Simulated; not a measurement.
**The self-interstitial Mg_i (8-fold void) in MgS (Fm-3m) at charge +2**

Aim: the structure, spin and electronic states of Mg_i (8-fold void) in MgS (Fm-3m) with charge +2. The model is a cell of 54 host atoms with 1 Mg put in.

Method: plane-wave PAW DFT, PBEsol; relaxation and single points of a defect supercell at fixed charge in a uniform background.

## Step 1: The starting structure

The cell holds 55 atoms: 28 Mg and 27 S. Cell: a = 10.992 Å, b = 10.992 Å, c = 10.992 Å, α = 60.0°, β = 60.0°, γ = 60.0°. It derives from MgS (space group Fm-3m). Nearest the centre at fractional (0.250, 0.250, 0.917): Mg55 at 0.00 Å, Mg25 at 2.24 Å, S2 at 2.24 Å, S12 at 2.24 Å, Mg19 at 2.24 Å, Mg7 at 2.24 Å, S24 at 2.24 Å, Mg29 at 2.24 Å. The cell carries charge +2.

The host's dielectric constants go in as inputs: 5.53 for the electrons alone, 14.81 with the ions, from a response run on this crystal (DFPT, PBEsol) at that run's own cell.

The cell's shortest repeat is 11.0 Å.

## Step 2: Relaxation, PBEsol

Each atom starts 0.05 Å or so off its site in a random direction: a symmetric start keeps its symmetry, and would miss off-centre moves and Jahn–Teller distortions. Forces are taken at one point at (¼, ¼, ¼). The cell holds 2 electrons fewer than the neutral one, with a uniform background that keeps it neutral on the whole.

The input, qp2.relax/input.yaml:

```yaml
crystal:
  lattice:
    - [0.0, 7.77285385, 7.77285385]
    - [7.77285385, 0.0, 7.77285385]
    - [7.77285385, 7.77285385, 0.0]
  atoms:
    - { symbol: Mg, position: [0.0, 0.0, 0.0] }
    - { symbol: S, position: [0.16666667, 0.16666667, 0.16666667] }
    - { symbol: Mg, position: [0.0, 0.0, 0.33333333] }
    - { symbol: S, position: [0.16666667, 0.16666667, 0.5] }
    - { symbol: Mg, position: [0.0, 0.0, 0.66666667] }
    - { symbol: S, position: [0.16666667, 0.16666667, 0.83333333] }
    - { symbol: Mg, position: [0.0, 0.33333333, 0.0] }
    - { symbol: S, position: [0.16666667, 0.5, 0.16666667] }
    - { symbol: Mg, position: [0.0, 0.33333333, 0.33333333] }
    - { symbol: S, position: [0.16666667, 0.5, 0.5] }
    - { symbol: Mg, position: [0.0, 0.33333333, 0.66666667] }
    - { symbol: S, position: [0.16666667, 0.5, 0.83333333] }
    - { symbol: Mg, position: [0.0, 0.66666667, 0.0] }
    - { symbol: S, position: [0.16666667, 0.83333333, 0.16666667] }
    - { symbol: Mg, position: [0.0, 0.66666667, 0.33333333] }
    - { symbol: S, position: [0.16666667, 0.83333333, 0.5] }
    - { symbol: Mg, position: [0.0, 0.66666667, 0.66666667] }
    - { symbol: S, position: [0.16666667, 0.83333333, 0.83333333] }
    - { symbol: Mg, position: [0.33333333, 0.0, 0.0] }
    - { symbol: S, position: [0.5, 0.16666667, 0.16666667] }
    - { symbol: Mg, position: [0.33333333, 0.0, 0.33333333] }
    - { symbol: S, position: [0.5, 0.16666667, 0.5] }
    - { symbol: Mg, position: [0.33333333, 0.0, 0.66666667] }
    - { symbol: S, position: [0.5, 0.16666667, 0.83333333] }
    - { symbol: Mg, position: [0.33333333, 0.33333333, 0.0] }
    - { symbol: S, position: [0.5, 0.5, 0.16666667] }
    - { symbol: Mg, position: [0.33333333, 0.33333333, 0.33333333] }
    - { symbol: S, position: [0.5, 0.5, 0.5] }
    - { symbol: Mg, position: [0.33333333, 0.33333333, 0.66666667] }
    - { symbol: S, position: [0.5, 0.5, 0.83333333] }
    - { symbol: Mg, position: [0.33333333, 0.66666667, 0.0] }
    - { symbol: S, position: [0.5, 0.83333333, 0.16666667] }
    - { symbol: Mg, position: [0.33333333, 0.66666667, 0.33333333] }
    - { symbol: S, position: [0.5, 0.83333333, 0.5] }
    - { symbol: Mg, position: [0.33333333, 0.66666667, 0.66666667] }
    - { symbol: S, position: [0.5, 0.83333333, 0.83333333] }
    - { symbol: Mg, position: [0.66666667, 0.0, 0.0] }
    - { symbol: S, position: [0.83333333, 0.16666667, 0.16666667] }
    - { symbol: Mg, position: [0.66666667, 0.0, 0.33333333] }
    - { symbol: S, position: [0.83333333, 0.16666667, 0.5] }
    - { symbol: Mg, position: [0.66666667, 0.0, 0.66666667] }
    - { symbol: S, position: [0.83333333, 0.16666667, 0.83333333] }
    - { symbol: Mg, position: [0.66666667, 0.33333333, 0.0] }
    - { symbol: S, position: [0.83333333, 0.5, 0.16666667] }
    - { symbol: Mg, position: [0.66666667, 0.33333333, 0.33333333] }
    - { symbol: S, position: [0.83333333, 0.5, 0.5] }
    - { symbol: Mg, position: [0.66666667, 0.33333333, 0.66666667] }
    - { symbol: S, position: [0.83333333, 0.5, 0.83333333] }
    - { symbol: Mg, position: [0.66666667, 0.66666667, 0.0] }
    - { symbol: S, position: [0.83333333, 0.83333333, 0.16666667] }
    - { symbol: Mg, position: [0.66666667, 0.66666667, 0.33333333] }
    - { symbol: S, position: [0.83333333, 0.83333333, 0.5] }
    - { symbol: Mg, position: [0.66666667, 0.66666667, 0.66666667] }
    - { symbol: S, position: [0.83333333, 0.83333333, 0.83333333] }
    - { symbol: Mg, position: [0.25, 0.25, 0.916667] }
  host:
    repeats: [3, 3, 3]
    atoms:
      - { symbol: Mg, position: [0.0, 0.0, 0.0] }
      - { symbol: S, position: [0.5, 0.5, 0.5] }
total_charge: 2
basis:
  ecutwfc: 420
  xc_grid: 2
hamiltonian:
  xc: pbesol
kpoints:
  mp_grid: { grid: [1, 1, 1], shift: [0.25, 0.25, 0.25] }
scf:
  occupations: { method: fixed }
  max_iter: 100
output:
  forces: true
  charged_corrections:
    epsilon: 5.53
    static_epsilon: 14.81
    defect_position: [0.25, 0.25, 0.916667]
relax:
  f_tol: 0.02
  max_steps: 80
  random_displacement: { amplitude: 0.05, seed: 3257 }
checkpoint:
  write: "../qp2.relax.run"
  compress: false
  write_wavefunctions: true
  write_every: 100000
```

Command:

```console
dft run input.yaml --threads 4 --pin off --max-ram 7536MiB --backend cpu --events-out ev --progress --plain --runs-dir out
```

Numbers of over 12 decimals in the logs are rounded to 6 here.

The program printed:

```text
[... repeated set-up lines and file paths are left out, and long positions are rounded to six places ...]
Engine: dft, aarch64-unknown-linux-gnu
Pseudopotentials: kind: paw
Pseudopotential: Mg, paw, valence charge 10, recommended cutoff 420 eV (normal), Mg.paw
Pseudopotential: S, paw, valence charge 6, recommended cutoff 420 eV (normal), S.paw
Functional definition: PBEsol
  exchange = pbesol_x
  correlation = pbesol_c
Crystal: 55 atoms, lattice volume = 939.229 Å³
Basis set: ecut = 420 eV, 18197 PW (Γ), exchange–correlation on 150×150×150 points (8 copies of the dense FFT grid, shifted against one another)
Bands: 275, of which v1, the nominal top of the filled ones, is band 220 counted from 1 (219 counted from 0)
Symmetry: 1 space group operations
k-points: 1
Non-local potential: Mg, projectors of the file, l = 0: 3, l = 1: 2, l = 2: 1
Non-local potential: S, projectors of the file, l = 0: 2, l = 1: 2, l = 2: 2
PAW form: soft (Blöchl's): semilocal exchange-correlation on the pseudo side does not see the compensation charge
PAW frozen core: Mg, regenerated for the run's functional, and the local potential with it (the file was generated under x = pbe(κ = 0.804, μ = 0.219515), c = pbe(β = 0.066725))
PAW frozen core: S, regenerated for the run's functional, and the local potential with it (the file was generated under x = pbe(κ = 0.804, μ = 0.219515), c = pbe(β = 0.066725))
PAW one-centre angular grid: Mg, 110 points (default); XC on 64 Gauss nodes
PAW one-centre angular grid: S, 110 points (default); XC on 64 Gauss nodes
Initial density: superposition of atomic densities (neutral atoms scaled as one to the charged cell's electrons: chi_scale 0, normalization atom), corrected by the library's trained network
Initial wavefunctions: pseudopotential atomic-orbital guess
Functional: x = pbesol(κ = 0.804, μ = 0.123457), c = pbesol(β = 0.046)
SCF iter   1: F=—  HF=-77516.980701 eV  |F-HF|=—  |Δ(HF+E_count)|=         —  Δρ=8.61e-3  dr2=8.78e-1  ethr=1.77e-3  ⟨swp⟩=5.0  Hψ=796  notcnv=0  defer=52
preconditioner: auto → Resta (q_TF=auto, 2.404 Å⁻¹)  ε∞=3.9  [insulator: Δε(μ)=2.789 eV  Ē_g=10.385 eV  n_scr=228 (ndim 8)  ℏωp=17.8 eV  f_vac=0.000  ε∞_Penn≈3.9]
SCF iter   2: F=—  HF=-77516.740481 eV  |F-HF|=—  |Δ(HF+E_count)|=   2.40e-1  Δρ=4.38e-3  dr2=2.63e-1  ethr=1.99e-4  ⟨swp⟩=3.0  Hψ=299  notcnv=0  defer=53
SCF iter   3: F=—  HF=-77516.639045 eV  |F-HF|=—  |Δ(HF+E_count)|=   1.01e-1  Δρ=7.76e-4  dr2=1.07e-2  ethr=5.98e-5  ⟨swp⟩=4.0  Hψ=338  notcnv=0  defer=53
SCF iter   4: F=—  HF=-77516.635836 eV  |F-HF|=—  |Δ(HF+E_count)|=   3.21e-3  Δρ=2.17e-4  dr2=6.34e-4  ethr=2.43e-6  ⟨swp⟩=3.0  Hψ=487  notcnv=0  defer=53
SCF iter   5: F=—  HF=-77516.635403 eV  |F-HF|=—  |Δ(HF+E_count)|=   4.33e-4  Δρ=7.68e-5  dr2=5.06e-5  ethr=1.44e-7  ⟨swp⟩=2.0  Hψ=434  notcnv=0  defer=53
SCF iter   6: F=-77516.635398 eV  HF=-77516.635398 eV  |F-HF|=6.51e-8  |Δ(HF+E_count)|=   5.35e-6  Δρ=1.32e-5  dr2=2.00e-6  ethr=2.27e-9  ⟨swp⟩=4.0  Hψ=879  notcnv=0
SCF 1 converged in 6 iterations: F = -77516.635398 eV  dr2 = 2.00e-6
  greatest PAW one-centre occupation: 1.001 electrons in one spin orbital (limit 2), on the Mg atom at site 54 (counted from 0), in its partial waves of l = 1
relax step   1: F+E_penalty+E_count = -77516.63539775 eV  Δ(F+E_penalty+E_count) = +0.000e0 eV  max|allowed force component| = 3.010e0 eV/Å  Δτ_max = 0.0000 Å  (6 SCF iters, dr2 threshold 1.00e-5 eV, accepted)
[... the SCF cycles and remarks between the steps are left out from here to the last step ...]
relax step   2: F+E_penalty+E_count = -77519.79135494 eV  Δ(F+E_penalty+E_count) = -3.156e0 eV  max|allowed force component| = 1.298e0 eV/Å  Δτ_max = 0.1963 Å  (5 SCF iters, dr2 threshold 1.00e-4 eV, accepted)
relax step   3: F+E_penalty+E_count = -77520.79418674 eV  Δ(F+E_penalty+E_count) = -1.003e0 eV  max|allowed force component| = 3.569e-1 eV/Å  Δτ_max = 0.2000 Å  (5 SCF iters, dr2 threshold 1.00e-4 eV, accepted)
relax step   4: F+E_penalty+E_count = -77520.88260052 eV  Δ(F+E_penalty+E_count) = -8.841e-2 eV  max|allowed force component| = 3.476e-2 eV/Å  Δτ_max = 0.0859 Å  (5 SCF iters, dr2 threshold 9.62e-6 eV, accepted)
relax step   5: F+E_penalty+E_count = -77520.88280530 eV  Δ(F+E_penalty+E_count) = -2.048e-4 eV  max|allowed force component| = 4.469e-2 eV/Å  Δτ_max = 0.0115 Å  (5 SCF iters, accepted)
relax step   6: F+E_penalty+E_count = -77520.88308647 eV  Δ(F+E_penalty+E_count) = -2.812e-4 eV  max|allowed force component| = 2.790e-2 eV/Å  Δτ_max = 0.0097 Å  (5 SCF iters, accepted)
SCF iter   1: F=—  HF=-77520.883618 eV  |F-HF|=—  |Δ(HF+E_count)|=         —  Δρ=2.58e-4  dr2=4.92e-4  ethr=9.75e-7  ⟨swp⟩=5.0  Hψ=572  notcnv=0  defer=52
SCF iter   2: F=—  HF=-77520.883516 eV  |F-HF|=—  |Δ(HF+E_count)|=   1.03e-4  Δρ=1.34e-4  dr2=1.15e-4  ethr=1.12e-7  ⟨swp⟩=2.0  Hψ=467  notcnv=0  defer=52
SCF iter   3: F=—  HF=-77520.883484 eV  |F-HF|=—  |Δ(HF+E_count)|=   3.16e-5  Δρ=1.52e-5  dr2=1.72e-6  ethr=2.62e-8  ⟨swp⟩=2.0  Hψ=444  notcnv=0  defer=48
SCF iter   4: F=—  HF=-77520.883205 eV  |F-HF|=—  |Δ(HF+E_count)|=   2.80e-4  Δρ=3.54e-6  dr2=8.86e-8  ethr=2.27e-11  ⟨swp⟩=3.0  Hψ=1119  notcnv=0
SCF iter   5: F=-77520.883205 eV  HF=-77520.883205 eV  |F-HF|=1.64e-9  |Δ(HF+E_count)|=   1.17e-8  Δρ=6.21e-7  dr2=4.81e-9  ethr=2.01e-11  ⟨swp⟩=2.0  Hψ=808  notcnv=0
SCF 7 converged in 5 iterations: F = -77520.883205 eV  dr2 = 4.81e-9
relax step   7: F+E_penalty+E_count = -77520.88320464 eV  Δ(F+E_penalty+E_count) = -1.182e-4 eV  max|allowed force component| = 1.687e-2 eV/Å  Δτ_max = 0.0064 Å  (5 SCF iters, accepted)
NSCF: frozen V_eff on 1 k-points
the band table was solved once a step of the walk had ended and its energy, with any forces and stress, was formed, with the checks that follow a solve (1142 applications of the Hamiltonian). They found nothing against the state; [...]
SCF converged after 5 iterations
Free energy (F): -77520.883205 eV
Harris-Foulkes:  -77520.883205 eV  (|F-HF|=1.64e-9)
Internal energy: -77520.883205 eV  (E = F + TS)
E sigma→0 (E₀):  -77520.883205 eV
Fermi energy:    6.620470 eV
--- Per-component energies (eV) ---
  E_band       = -9122.796621
  E_kinetic    = 5080.265643
  E_local      = -46312.906284  (includes V_loc(G=0)·N_el)
  E_nonlocal   = 3447.510936
  E_hartree    = 16501.928359
  E_xc         = -3434.103225
  E_vxc        = -3448.397532  (∫ρ·V_xc dr)
  E_paw        = -23652.704326  (= ΣΔE_a)
  E_vpaw       = -893.126439  (= ΣTr[D̂ρ^β])
  E_aug_tail   = -0.000050  (compensation charges beyond the density's cutoff)
  E_ewald      = -29154.195032
  E_core_change = 3.320775  (= ΣΔE_core)
  E_smearing   = -0.000000  (= −TS)
  E_closure    = 0.000000  (closes the sum)
  E_deformation_potential = 27.845004  (in the stress; not in F)
  Σ components = -77520.883205   (vs F -77520.883205, Δ=0.00e0)
--- Forces (eV/Å), atoms counted from 1 ---
  atom   1  Mg    -0.00012616     0.00032724     0.00030423
  atom   2  S     -0.01136249    -0.01089378     0.01365553
  [... 3 atoms left out ...]
  atom   6  S     -0.01333827    -0.01324083    -0.01687508
  atom   7  Mg    -0.00733234    -0.00705952    -0.00032606
  [... 1 atom left out ...]
  atom   9  Mg     0.00169843    -0.00073664    -0.00000237
  [... 2 atoms left out ...]
  atom  12  S     -0.00028221     0.00548412    -0.00370138
  [... 6 atoms left out ...]
  atom  19  Mg    -0.00524672    -0.00530334     0.00014366
  [... 4 atoms left out ...]
  atom  24  S      0.00534895     0.00018857    -0.00374326
  atom  25  Mg     0.00218794     0.00351341     0.00903910
  [... 3 atoms left out ...]
  atom  29  Mg     0.00113080    -0.00062502    -0.00841587
  [... 25 atoms left out ...]
  atom  55  Mg     0.01528492     0.01417463     0.00802902
  max |Σ_I F_I| component: 1.21e-5 eV/Å
--- Charged-cell corrections in eV (Makov–Payne, q = +2.000 e, ε = 14.810) ---
  F (periodic)     = -77520.883205  (uncorrected; the corrections below are reported, never added to it)
  E_corr1          = +0.573512  (monopole, q²α_M/2εL)
  F Makov-Payne    = -77520.309693  (F + E_corr1; no measured alignment; for a localised charge, not one spread in a band: unchecked)
  no potential alignment in this run, which stands beside a crystal: run the host's input off dft write-host-input, and read the two finished runs by dft place-levels (neither reads a slab, a wire or a sheet, whose cell leaves a vacuum)
--- Band table (eV) ---
  k-point 0: bands = ["-67.8523", "-67.8522", "-67.8503", "-67.8451", [... 267 left out ...] "13.9484", "13.9916", "14.0354", "14.1476"]
--- Relaxed structure (7 steps of the walk, 7 accepted, 0 SCFs on fresh bases) ---
  F+E_penalty+E_count = -77520.88320464 eV   max|allowed force component| = 1.687e-2 eV/Å
  atoms:
    - { symbol: Mg, position: [-0.002778, -0.003005, 0.001116] }
    - { symbol: S, position: [0.164768, 0.164484, 0.172306] }
    [... 3 atoms left out ...]
    - { symbol: S, position: [0.164151, 0.163941, 0.830994] }
    - { symbol: Mg, position: [-0.050499, 0.349783, 0.017019] }
    [... 1 atom left out ...]
    - { symbol: Mg, position: [-0.002730, 0.334072, 0.337388] }
    [... 2 atoms left out ...]
    - { symbol: S, position: [0.164838, 0.504898, 0.831699] }
    [... 6 atoms left out ...]
    - { symbol: Mg, position: [0.350032, -0.050783, 0.017040] }
    [... 4 atoms left out ...]
    - { symbol: S, position: [0.505180, 0.164576, 0.831714] }
    - { symbol: Mg, position: [0.349749, 0.349477, 0.016819] }
    [... 3 atoms left out ...]
    - { symbol: Mg, position: [0.350073, 0.349832, 0.616353] }
    [... 25 atoms left out ...]
    - { symbol: Mg, position: [0.249523, 0.249228, 0.916482] }
```

Elapsed: 70 s, on 4 threads of Arm Neoverse V1, shared host; peak memory 1.7 GiB.

Step by step:

```tsv
step	energy less that of the first step (eV)	largest force component (eV/Å)
1	0.0000	3.0101
2	-3.1560	1.2982
3	-4.1588	0.3569
4	-4.2472	0.0348
5	-4.2474	0.0447
6	-4.2477	0.0279
7	-4.2478	0.0169
```

The atoms that moved most (Å, from the sites as typed, ahead of the random displacement, the mean shift of all atoms taken out):

```tsv
atom	dx	dy	dz	length
Mg29	-0.260	-0.260	0.263	0.452
Mg19	-0.259	0.263	-0.260	0.452
Mg7	0.263	-0.259	-0.260	0.452
Mg25	0.259	0.259	0.258	0.448
S6	-0.036	-0.037	-0.036	0.063
S32	0.008	0.060	0.008	0.061
S28	0.008	0.008	0.060	0.061
S44	0.059	0.008	0.008	0.060
```

The largest force component ends at 0.0169 eV/Å, within the tolerance of 0.02 eV/Å. The energy fell by 4.25 eV, counted from the randomly displaced start.

Neighbours of Mg55 at the end:

```tsv
atom	distance (Å)
S24	2.295
S12	2.295
S2	2.296
S6	2.299
Mg19	2.693
Mg7	2.693
Mg29	2.694
Mg25	2.700
```

(Continued in part 2 of 2.)

[Logs are printed without paths, hosts, clocks, repeated set-up lines and the standing remarks that a program may print on its own settings, such as how far it seeks lower states.]

[Hosts, paths, dates, database ids (printed as entryN), source tags and the programs' standing remarks are cut or masked in the printed files.]

[A defect's name tells the site on which it was built; relaxed atoms can leave that site.]

[For some hosts the program warned that the k-mesh of the response run may be too coarse for force constants and the static dielectric constant; such warnings are not shown here.]
